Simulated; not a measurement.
# WC (Qusongite, P-6m2): energy less the reference against strain, fitted and tested on a withheld row

System: WC (Qusongite, P-6m2), 1 C and 1 W in the cell. From the study “WC (Qusongite, P-6m2) under biaxial strain in the (0001) plane, that of a and b”.

Method: DFT PBEsol, scalar-relativistic, plane waves, PAW; PAW set soft_1. Settings shared by all rows: cutoff 420 eV. Spin-orbit coupling is left out, which can matter for the heavy elements here. The PAW files were made for PBE; the program adapts parts of them to the functional of the run, but their partial waves stay those of PBE, an approximation that was not tested in this session. Only the zone centre was solved, so an instability at another wavevector cannot show here.

Stress is positive in compression; energies are extrapolated to zero smearing, and E0 is that at rest; the edges not held and the atoms are relaxed in each cell; all runs use 18×18×16 k points and Methfessel-Paxton smearing of 0.2 eV.

The table, with one value held back:

```tsv
strain (%)	energy less the reference (meV/atom)
-4	103.4
-3	56.7
-2	24.5
-1	5.9
0	0.0
1	5.7
2	22.2
3	?
4	84.1
```

What energy less the reference should the row at strain = 3 % hold? Fit a suitable law to the other rows.

**Law.** Counted from rest, the energy starts with the square of the strain, and a cubic term holds the first anharmonic part. In symbols, E = c2 x² + c3 x³, x in %, with energy less the reference in meV/atom.

**Fit.** Least squares on 7 rows gives c2 = 5.8567 and c3 = -0.15043.

```tsv
strain (%)	computed	fit	computed − fit
-4	103.4	103.33	0.07
-3	56.7	56.77	-0.07
-2	24.5	24.63	-0.13
-1	5.9	6.01	-0.11
1	5.7	5.71	-0.01
2	22.2	22.22	-0.02
4	84.1	84.08	0.02
```

The cubic term is negative, so stretching costs less than compression of the same size.

**Prediction.** At strain = 3 % the law predicts 48.65 meV/atom. The computed value is 48.5 meV/atom, 0.15 below the prediction. The row lies between fitted rows, so this is an interpolation. The miss is 2 times the rms residual of the fit, 0.07.

Measured cost of this study's runs, whether or not they are used above (PBEsol, WC, 2 atoms, cutoff 420 eV), all on 4 threads of Intel Xeon at 2.50GHz (Skylake/Cascade Lake), shared host:

| run | k-mesh | runs | wall time |
| --- | --- | --- | --- |
| cell relaxation | 18×18×14 | 1 | 38 s |
| cell relaxation | 18×18×16 | 9 | 27 to 43 s each |
| DFPT phonons | 18×18×16 | 9 | 67 to 76 s each |

[Logs are printed without paths, hosts, clocks, repeated set-up lines and the standing remarks that a program may print on its own settings, such as how far it seeks lower states.]

[Hosts, paths, dates, database ids (printed as entryN), source tags and the programs' standing remarks are cut or masked in the printed files.]
